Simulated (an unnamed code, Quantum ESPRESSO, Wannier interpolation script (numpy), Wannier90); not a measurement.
# MnGa: anisotropy of the anomalous Hall effect

The moments of MnGa are set along different axes. Does the Hall vector follow them, and does its size change?

Calculated with the unnamed code; PBE, plane waves, spinors with spin–orbit coupling; Wannier interpolation.

## 1. Set-up

Symmetry: P-6m2, No. 187, hexagonal system. The conventional cell has a = 2.747 Å, b = 2.747 Å, c = 4.119 Å, α = 90.00°, β = 90.00°, γ = 120.00°. Nearest to Mn lie 6 Ga at 2.60 Å and 6 Mn at 2.75 Å. Ga has 6 Mn at 2.60 Å and 6 Ga at 2.75 Å nearest. Farther neighbours are not listed.

Coordinates:

```cif
data_structure
_symmetry_space_group_name_H-M 'P 1'
_symmetry_Int_Tables_number 1
_cell_length_a 2.7474
_cell_length_b 2.7474
_cell_length_c 4.1188
_cell_angle_alpha 90.000
_cell_angle_beta 90.000
_cell_angle_gamma 120.000
_cell_volume 26.92
loop_
_atom_site_label
_atom_site_type_symbol
_atom_site_fract_x
_atom_site_fract_y
_atom_site_fract_z
_atom_site_occupancy
Mn1 Mn 0.00000 0.00000 0.00000 1
Ga2 Ga 0.33333 0.66667 0.50000 1
```

The cell is taken from the Materials Project. The cell comes from a database of computed structures and need not be a phase that has been made.

## 2. SCF on spinors, the unnamed code

Anomalous and spin Hall currents need spin–orbit coupling here, so the states are spinors from the start. The run fixes the density and the energy scale for the windows of the Wannier step. With the coupling on, the direction of the moments lowers the symmetry and decides which components may be finite. A path through the zone is solved too, as a test for the model.

Starting order: parallel moments, majority spin along (0.00, 0.00, 1.00).

The input, input.yaml:

```yaml
crystal:
  lattice:
    - [2.7474042958, 0.0, 0.0]
    - [-1.3737021479, 2.3793219146, 0.0]
    - [0.0, 0.0, 4.118838]
  atoms:
    - { symbol: Mn, position: [0.0, 0.0, 0.0], spin: 3.5, spin_axis: [0.0, 0.0, 1.0] }
    - { symbol: Ga, position: [0.33333333, 0.66666667, 0.5] }
kpoints:
  mp_grid: { grid: [9, 9, 5] }
  band_path:
    path:
      - [0.0, 0.0, 0.0]
      - [0.5, 0.0, 0.0]
      - [0.3333333333, 0.3333333333, 0.0]
      - [0.0, 0.0, 0.0]
      - [0.0, 0.0, 0.5]
      - [0.5, 0.0, 0.5]
    npoints: 15
scf:
  occupations: { method: fermi_dirac, width: 0.05 }
  n_extra_bands: 18
  max_iter: 120
hamiltonian:
  xc: pbe
  pseudopotentials: { kind: nc_fr }
magnetization:
  noncollinear: true
  spin_orbit: true
basis:
  ecutwfc: 1040.0
output:
  write_bands: true
  eigenvalues: true
checkpoint:
  write: ck
```

Command:

```console
dft run input.yaml --threads 2 --pin off --max-ram 6144MiB --backend cpu --events-out ev --progress --plain --runs-dir out
```

Numbers of over 12 decimals in the logs are rounded to 6 here.

The program printed:

```text
Warning: basis.ecutwfc = 1040 eV is below the records' recommended 1306.14654 eV, and the density's cutoff is lower with it unless basis.ecutrho_ratio is high enough to keep the records' density cutoff: compare with a run at a higher cutoff
scf.n_extra_bands = 18 over 28 filled bands (N_el = 28.0): the run solves 46 bands
Engine: dft, aarch64-unknown-linux-gnu
Pseudopotentials: kind: nc_fr
[...]
k-point 0: bands = [... 24 lower, 14.3642, 14.4545, 15.0774, 15.1264, 16.3390, 16.4210, 17.7582, 17.8094, ... 14 higher]
  k-point 1: bands = [... 24 lower, 14.4697, 14.8690, 15.0665, 15.1067, 16.3600, 16.4428, 17.7291, 17.7783, ... 14 higher]
  k-point 2: bands = [... 24 lower, 14.4936, 15.0170, 15.0765, 15.2381, 16.3927, 16.4770, 17.6822, 17.7306, ... 14 higher]
  k-point 56: bands = [... 24 lower, 14.1792, 14.3977, 14.5772, 15.4535, 15.7488, 17.0473, 17.6042, 17.6603, ... 14 higher]
[key lines of the parts left out:]
SCF converged after 17 iterations
Magnetization: |M| = 2.1002 μB,  M = (-0.0000, +0.0000, +2.1002) μB
Free energy (F): -5044.009182 eV
Fermi energy:    15.911889 eV
```

Elapsed: 77 s, on 2 threads of Arm Neoverse V1, shared host; peak memory 0.62 GiB.

Numbers from this step:

```yaml
fermi_energy: 15.91 eV
magnetization: 2.100 μB
```

The run ends ferromagnetic, in the typed pattern.

The cutoff lies under the one recommended for these potentials, to save time; total energies need not be converged at it.

## 3. The Wannier set

The dense sums are done on a tight-binding model made from this coarse mesh. The frozen window covers the Fermi energy, where the model has to be best; the outer window reaches high to give the trial orbitals states to project on.

Trial orbitals: Mn 4s, Mn 4p, Mn 3d, Ga 4s and Ga 4p (26 spinor functions). The windows are counted from the Fermi energy of the run before: outer to 44.0 eV above it, frozen to 3.0 eV.

input.yaml, the sections that differ from step 2:

```yaml
kpoints:
  mp_grid: { grid: [9, 9, 5] }
checkpoint:
  read: ck
  post_process_only: true
output:
  wannier:
    kmesh: [6, 6, 4]
    projections:
      - { species: Mn, l: s, shell: 4 }
      - { species: Mn, l: p, shell: 4 }
      - { species: Mn, l: d, shell: 3 }
      - { species: Ga, l: s, shell: 4 }
      - { species: Ga, l: p, shell: 4 }
    seedname: w
    disentanglement:
      window: [4.47, 59.87]
      frozen_window: [4.47, 18.91]
      conv_tol: 1.0e-07
      mix: 1.0
    minimise: true
    conv_tol: 1.0e-05
    max_iter: 1500
    write_tb: true
    ahc: { kmesh: [18, 18, 12], sigma_tolerance_s_per_cm: 50.0 }
# crystal, scf, hamiltonian, magnetization, basis: as in step 2
```

The program printed:

```text
[...]
Mn: the file doesn't list 4p, so it is added from the neutral free atom
[...]
Crystal: 2 atoms, lattice volume = 26.925 Å³
Basis set: ecut = 1040 eV, 2031 PW (Γ)
Bands: 46, of which v1, the nominal top of the filled ones, is band 28 counted from 1 (27 counted from 0)
Symmetry: 6 space group operations + 6 with time reversal
[...]
k-points: 57 of 405 (time reversal used)
[...]
WARN: <dir> 1182 periodic images of 1158 elements of H(R) lie 4.88e-4 to 1.95e-3 Å beyond their element's nearest image, near the 9.77e-4 Å window within which an element is shared among its images; whether they share it moves the interpolated H(k) by 2.8e-2 eV (Frobenius norm, root mean square over the Brillouin zone); at the model's own mesh points H(k) does not change
[key lines of the parts left out:]
Magnetization: |M| = 2.1002 μB,  M = (-0.0000, -0.0000, +2.1002) μB
Free energy (F): -5044.009182 eV
Fermi energy:    15.911889 eV
```

The job ended after 3.3 min (2 threads; peak memory 1.4 GiB).

Read from the output:

* gauge-invariant spread: 18.71 Å²
* total spread: 23.92 Å²
* line searches of the spread: 66
* subspace iterations: 370
* mean miss of frozen states between mesh points: 0.01367 eV

The run warns that some states missed the solver's threshold; the test on the path below shows whether that reached the model.

## 4. Berry-phase sums

Now the model is summed over the zone. Several meshes show the convergence; the finer ones use the symmetry of the state to skip equivalent points.

A script picks the subspace from the projections, lowers the spread by a short descent, and takes spin and orbital operators from the orthonormalised projections. Pairs of states closer than 0.02 eV are damped in the spin and orbital sums (the key broadening serves the optics alone). Meshes are rounded to multiples of the Wannier mesh, and the results are averaged over the point group, which imposes its zeros and equalities. The tops of the windows are set anew from the energies on the Wannier mesh. Vectors are given as (σ_yz, σ_zx, σ_xy). The axis is that of the majority spin, which the programs print as a positive magnetization (up less down electrons); the magnetic moment of electrons points against their spin, so papers that count along it give the other sign.

The input, berry.in:

```
seed = w
model = projections
fermi_energy = 15.91189
temperature = 100
threads = 2
electrons = 10
moments = -0.000 0.000 2.081  -0.000 0.000 -0.051
meshes = 24 24 16  54 54 36  84 84 56
reduce_mesh = true
outer_window = 4.47 59.00
frozen_window = 4.47 18.91
subspace_iterations = 15
spread_steps = 150
start = atomic
broadening = 0.05
plane = -0.0 -0.5 -0.5  0 1 0  0 0 1
plane_points = 61
node_window = 0.2
node_mesh = 14
tight_binding_limit = true
bands_file = bands.tsv
path = 0 0 0  0.5 -0 0  0.33333333 0.33333333 0  0 0 0  0 0 0.5  0.5 -0 0.5
check_window = 1.5
```

Command:

```console
python berry.py berry.in
```

The program printed:

```text
Wannier interpolation of Berry-phase quantities

 bands 84, functions 26, k-points 144 (6 6 4), neighbours 8
 states in the outer window: 48 to 65; frozen: 13 to 16
 subspace: Omega_I = 18.7960 A^2 after 15 iterations; least singular value of the projections 1.03e-01; spread descent 150 steps; share on the trial orbitals 0.9878
 total spread 25.0409 A^2
   n      centre (A)                     spread (A^2)
   1    0.3700    0.4965    0.2524     1.0170
   2   -0.3066    0.4532   -0.2615     1.0005
   3    0.0288    0.2925   -0.5237     0.9803
   4   -0.0859    0.3450    0.5013     0.9864
   5   -0.6005    0.2366    0.1383     1.0780
   6    0.6162    0.2933   -0.1629     1.0119
[...]
sums are averaged over 12 operations of the point group (6 with time reversal)
 Fermi level of the model for 10 electrons at 100 K: 15.9295 eV (+18 meV from the typed one)

 bands on the path within 1.5 eV of the Fermi level: miss against the run's own, r.m.s. 12.9 meV, largest 126 meV (825 levels)
 model ready after 28 s

 anomalous Hall conductivity at the Fermi level (S/cm)
   mesh            T = 0: yz          zx          xy    |  T: yz          zx          xy       seconds   points summed
   24   24   16          0.0         0.0      -338.3  |         0.0         0.0      -328.8       6.4      9216
   54   54   36          0.0         0.0      -308.1  |         0.0         0.0      -303.3       9.5     13680
   84   84   56          0.0         0.0      -276.3  |         0.0         0.0      -296.7      31.2     46080
 mesh 24 24 16: spin Hall z:xy x:yz y:zx     -16.2      25.9     209.1; orbital    2728.1    1394.7    2078.9; Nernst   0.000   0.000  -0.005
 mesh 54 54 36: spin Hall z:xy x:yz y:zx     -20.8      14.5      96.5; orbital    2878.7    1314.8    2111.8; Nernst   0.000   0.000   0.105
 mesh 84 84 56: spin Hall z:xy x:yz y:zx     -33.5     -10.9      50.5; orbital    2779.4    1343.3    2074.4; Nernst   0.000   0.000   0.172
 without the off-diagonal position elements, mesh 54 54 36, at T:         0.0         0.0      -312.3
 largest part removed by the averaging on the shifted mesh 24 24 16 (noise of model and mesh): ahc 20, shc 92, ohc 54

 at the Fermi level, T = 100 K: states below 9.999, density of states 2.192 /eV a cell
 anomalous Nernst conductivity yz zx xy (A/(m K)):     0.000     0.000     0.172
 plasma energies xx yy zz (eV):    4.496    4.496    5.465
 spin moment of the model (muB):    0.000    0.000    2.136
 orbital moment about the atoms (muB):   0.0000   0.0000   0.0227
 spin Hall conductivity ((hbar/e) S/cm); rows current, columns field
   x         0.0        0.0        0.0
             0.0        0.0      -10.9
             0.0      -50.5        0.0
   y         0.0        0.0       10.9
             0.0        0.0        0.0
            50.5        0.0        0.0
   z         0.0      -33.5        0.0
            33.5        0.0        0.0
             0.0        0.0        0.0
 orbital (atom-centred) Hall conductivity ((hbar/e) S/cm); rows current, columns field
   x         0.0        0.0        0.0
             0.0        0.0     1343.3
             0.0    -2074.4        0.0
   y         0.0        0.0    -1343.3
             0.0        0.0        0.0
          2074.4        0.0        0.0
   z         0.0     2779.4        0.0
         -2779.4        0.0        0.0
             0.0        0.0        0.0
[...]
curvature map on 61 x 61 points: largest |Omega| x y z (A^2)       19.0      206.1       75.3

 touching points of neighbouring bands within 0.2 eV: 19 found (7 s; the search isn't exhaustive)
    k (fractional)              lower band  E-EF (eV)  Chern number
  -0.2795  -0.2831   0.1404       10       0.143 line or unresolved
  -0.4339  -0.2823   0.1317       10       0.138 line or unresolved
  -0.2848  -0.4366   0.1361       10       0.145 line or unresolved
  -0.2841  -0.2801  -0.1357       10       0.135 line or unresolved
   0.2436  -0.4894  -0.2784       10       0.008 line or unresolved
   0.2448   0.2442  -0.2779       10       0.009 line or unresolved
   0.0047  -0.3849  -0.2805       10      -0.071 line or unresolved
  -0.4902   0.2454  -0.2804       10      -0.003 line or unresolved
  -0.2809  -0.4378  -0.1403       10       0.145 line or unresolved
   0.2443  -0.4888   0.2777       10       0.010 line or unresolved
  -0.4264  -0.2856  -0.1257       10       0.136 line or unresolved
  -0.3615   0.0015  -0.2838       10      -0.160 line or unresolved
   0.2447   0.2441   0.2794       10       0.006 line or unresolved
  -0.4904   0.2437   0.2823       10      -0.011 line or unresolved
   0.3701   0.0053  -0.2824       10      -0.110 line or unresolved
   0.0027   0.3574  -0.2835       10      -0.167       +1
   0.2002   0.2009   0.4762       10       0.145       -1
  -0.3665   0.3628  -0.2830       10      -0.141 line or unresolved
   0.4935   0.4807  -0.2429       10       0.192 line or unresolved

 done after 91 s
```

Wall time 91 s (2 threads); peak memory 0.65 GiB; 2.5 min of CPU time.

The model follows the run's bands within 1.5 eV of the Fermi energy to 13 meV r.m.s. and 126 meV at worst, inside the 50 and 400 meV that were set as limits.

On the meshes from coarse to fine the Hall conductivity along the spin axis at 100 K reads -329, -303 and -297 S/cm. The last step changes it by about 2 %.

On the meshes from coarse to fine the spin Hall component z:xy at 100 K reads -16, -21 and -34 (hbar/e) S/cm. The last step changes it by about 38 %, so the sum is not converged.

T = 100 K, mesh [84, 84, 56]. Table of anomalous Hall conductivity, xy by shift of the Fermi energy, zero at the neutral filling:

| shift of the Fermi energy (eV) | anomalous Hall conductivity, xy (S/cm) |
| --- | --- |
| -1.50 | 776 |
| -1.40 | 561 |
| -1.30 | 461 |
| -1.20 | 67.7 |
| -1.10 | -221 |
| -1.00 | -130 |
| -0.90 | -357 |
| -0.80 | -493 |
| -0.65 | -154 |
| -0.55 | -113 |
| -0.45 | -227 |
| -0.35 | -134 |
| -0.25 | -177 |
| -0.15 | -207 |
| -0.05 | -244 |
| 0.00 | -297 |
| 0.05 | -353 |
| 0.15 | -504 |
| 0.25 | -311 |
| 0.35 | -677 |
| 0.45 | -1158 |
| 0.55 | -913 |
| 0.65 | -580 |
| 0.80 | -184 |
| 0.90 | -184 |
| 1.00 | -182 |
| 1.10 | -249 |
| 1.20 | -246 |
| 1.30 | -351 |
| 1.40 | -239 |
| 1.50 | -248 |

T = 100 K, mesh [84, 84, 56]. The spin Hall conductivity, z:xy by shift of the Fermi energy, zero at the neutral filling:

| shift of the Fermi energy (eV) | spin Hall conductivity, z:xy ((hbar/e) S/cm) |
| --- | --- |
| -1.50 | -556 |
| -1.40 | -309 |
| -1.35 | -261 |
| -1.25 | -92.2 |
| -1.20 | -90.7 |
| -1.10 | -113 |
| -1.00 | -71.2 |
| -0.95 | -6.4 |
| -0.85 | 116 |
| -0.75 | 40.2 |
| -0.70 | -12.8 |
| -0.60 | -28.5 |
| -0.55 | -18.8 |
| -0.45 | -2 |
| -0.35 | -41.8 |
| -0.30 | -31.7 |
| -0.20 | -39.8 |
| -0.10 | -44.2 |
| -0.05 | -44.2 |
| 0.00 | -33.5 |
| 0.05 | -19 |
| 0.10 | -35.3 |
| 0.20 | -47.4 |
| 0.30 | -57.3 |
| 0.35 | -59 |
| 0.45 | -298 |
| 0.55 | -146 |
| 0.60 | -39.9 |
| 0.70 | -16.8 |
| 0.75 | -6.6 |
| 0.85 | 4.3 |
| 0.95 | -16.8 |
| 1.00 | -7.4 |
| 1.10 | -19.1 |
| 1.20 | 1.2 |
| 1.25 | -3.5 |
| 1.35 | -28.8 |
| 1.40 | -19.5 |
| 1.50 | -23.6 |

## 5. Self-consistent run, the unnamed code

The moments are set along another axis, and the chain is run anew.

Starting order: parallel moments, majority spin along (1.00, 0.00, 0.00).

input.yaml, the sections that differ from step 3:

```yaml
crystal:
  lattice:
    - [2.7474042958, 0.0, 0.0]
    - [-1.3737021479, 2.3793219146, 0.0]
    - [0.0, 0.0, 4.118838]
  atoms:
    - { symbol: Mn, position: [0.0, 0.0, 0.0], spin: 3.5, spin_axis: [1.0, 0.0, 0.0] }
    - { symbol: Ga, position: [0.33333333, 0.66666667, 0.5] }
kpoints:
  mp_grid: { grid: [9, 9, 5] }
  band_path:
    path:
      - [0.0, 0.0, 0.0]
      - [0.5, 0.0, 0.0]
      - [0.3333333333, 0.3333333333, 0.0]
      - [0.0, 0.0, 0.0]
      - [0.0, 0.0, 0.5]
      - [0.5, 0.0, 0.5]
    npoints: 15
output:
  write_bands: true
  eigenvalues: true
checkpoint:
  write: ck
# scf, hamiltonian, magnetization, basis: as in step 3
```

Command:

```console
dft run input.yaml --threads 2 --pin off --max-ram 6144MiB --backend cpu --events-out ev --progress --plain --runs-dir out
```

The program printed:

```text
[...]
Crystal: 2 atoms, lattice volume = 26.925 Å³
Basis set: ecut = 1040 eV, 2031 PW (Γ)
Bands: 46, of which v1, the nominal top of the filled ones, is band 28 counted from 1 (27 counted from 0)
Symmetry: 2 space group operations + 2 with time reversal
[...]
k-points: 125 of 405 (time reversal used)
[...]
k-point 0: bands = [... 24 lower, 14.4053, 14.4053, 15.1021, 15.1025, 16.3829, 16.3829, 17.7862, 17.7866, ... 14 higher]
  k-point 1: bands = [... 24 lower, 14.4219, 14.8748, 15.0823, 15.0877, 16.4034, 16.4053, 17.7554, 17.7570, ... 14 higher]
  k-point 2: bands = [... 24 lower, 14.4448, 15.0469, 15.0532, 15.2349, 16.4372, 16.4384, 17.7083, 17.7096, ... 14 higher]
  k-point 124: bands = [... 24 lower, 14.3138, 14.7098, 15.3395, 15.9208, 16.5296, 17.5002, 17.9434, 18.6363, ... 14 higher]
[key lines of the parts left out:]
SCF converged after 17 iterations
Magnetization: |M| = 2.1042 μB,  M = (+2.1042, -0.0000, -0.0000) μB
Free energy (F): -5044.009238 eV
Fermi energy:    15.912008 eV
```

The job ended after 2.2 min (2 threads; peak memory 0.88 GiB).

Numbers from this step:

```yaml
fermi_energy: 15.91 eV
magnetization: 2.104 μB
```

The run ends ferromagnetic, in the typed pattern.

## 6. Overlaps and projections

The Wannier step is made anew for this run.

Trial orbitals: Mn 4s, Mn 4p, Mn 3d, Ga 4s and Ga 4p (26 spinor functions). The windows are counted from the Fermi energy of the run before: outer to 44.0 eV above it, frozen to 3.0 eV.

input.yaml, the sections that differ from step 5:

```yaml
kpoints:
  mp_grid: { grid: [9, 9, 5] }
checkpoint:
  read: ck
  post_process_only: true
output:
  wannier:
    kmesh: [6, 6, 4]
    projections:
      - { species: Mn, l: s, shell: 4 }
      - { species: Mn, l: p, shell: 4 }
      - { species: Mn, l: d, shell: 3 }
      - { species: Ga, l: s, shell: 4 }
      - { species: Ga, l: p, shell: 4 }
    seedname: w
    disentanglement:
      window: [4.47, 59.87]
      frozen_window: [4.47, 18.91]
      conv_tol: 1.0e-07
      mix: 1.0
    minimise: true
    conv_tol: 1.0e-05
    max_iter: 1500
    write_tb: true
    ahc: { kmesh: [18, 18, 12], sigma_tolerance_s_per_cm: 25.0 }
# crystal, scf, hamiltonian, magnetization, basis: as in step 5
```

The program printed:

```text
[...]
Mn: the file doesn't list 4p, so it is added from the neutral free atom
[...]
Crystal: 2 atoms, lattice volume = 26.925 Å³
Basis set: ecut = 1040 eV, 2031 PW (Γ)
Bands: 46, of which v1, the nominal top of the filled ones, is band 28 counted from 1 (27 counted from 0)
Symmetry: 2 space group operations + 2 with time reversal
[...]
k-points: 125 of 405 (time reversal used)
[...]
k-point 0: bands = [... 24 lower, 14.4053, 14.4053, 15.1021, 15.1025, 16.3829, 16.3829, 17.7862, 17.7866, ... 14 higher]
  k-point 1: bands = [... 24 lower, 14.4219, 14.8748, 15.0823, 15.0877, 16.4034, 16.4053, 17.7554, 17.7570, ... 14 higher]
  k-point 2: bands = [... 24 lower, 14.4448, 15.0469, 15.0532, 15.2349, 16.4372, 16.4384, 17.7083, 17.7096, ... 14 higher]
  k-point 124: bands = [... 24 lower, 14.3138, 14.7098, 15.3395, 15.9208, 16.5296, 17.5002, 17.9434, 18.6363, ... 14 higher]
[...]
[key lines of the parts left out:]
Magnetization: |M| = 2.1042 μB,  M = (+2.1042, +0.0000, -0.0000) μB
Free energy (F): -5044.009238 eV
Fermi energy:    15.912008 eV
```

Run time: 4.6 min. Hardware: 2 threads; peak memory 1.4 GiB.

Read from the output:

* gauge-invariant spread: 18.42 Å²
* total spread: 22.62 Å²
* line searches of the spread: 57
* subspace iterations: 727
* mean miss of frozen states between mesh points: 0.01585 eV

The run warns that some states missed the solver's threshold; the test on the path below shows whether that reached the model.

(Part 1 of 2 ends here.)

[Logs and program files are shortened in this print: banners, set-up blocks, solver, clock and traceback lines can be left out without a mark of their own.]

[Logs are printed without paths, hosts, clocks, repeated set-up lines and the standing remarks that a program may print on its own settings, such as how far it seeks lower states.]

[Hosts, paths, dates, database ids (printed as entryN), source tags and the programs' standing remarks are cut or masked in the printed files.]

[Where a cell is said to come from a database of computed structures, the database is the Materials Project.]

[Lattice constants of own cells that a recipe calls measured were typed without a cited source.]

[This study's Quantum ESPRESSO runs used version 7.5.]
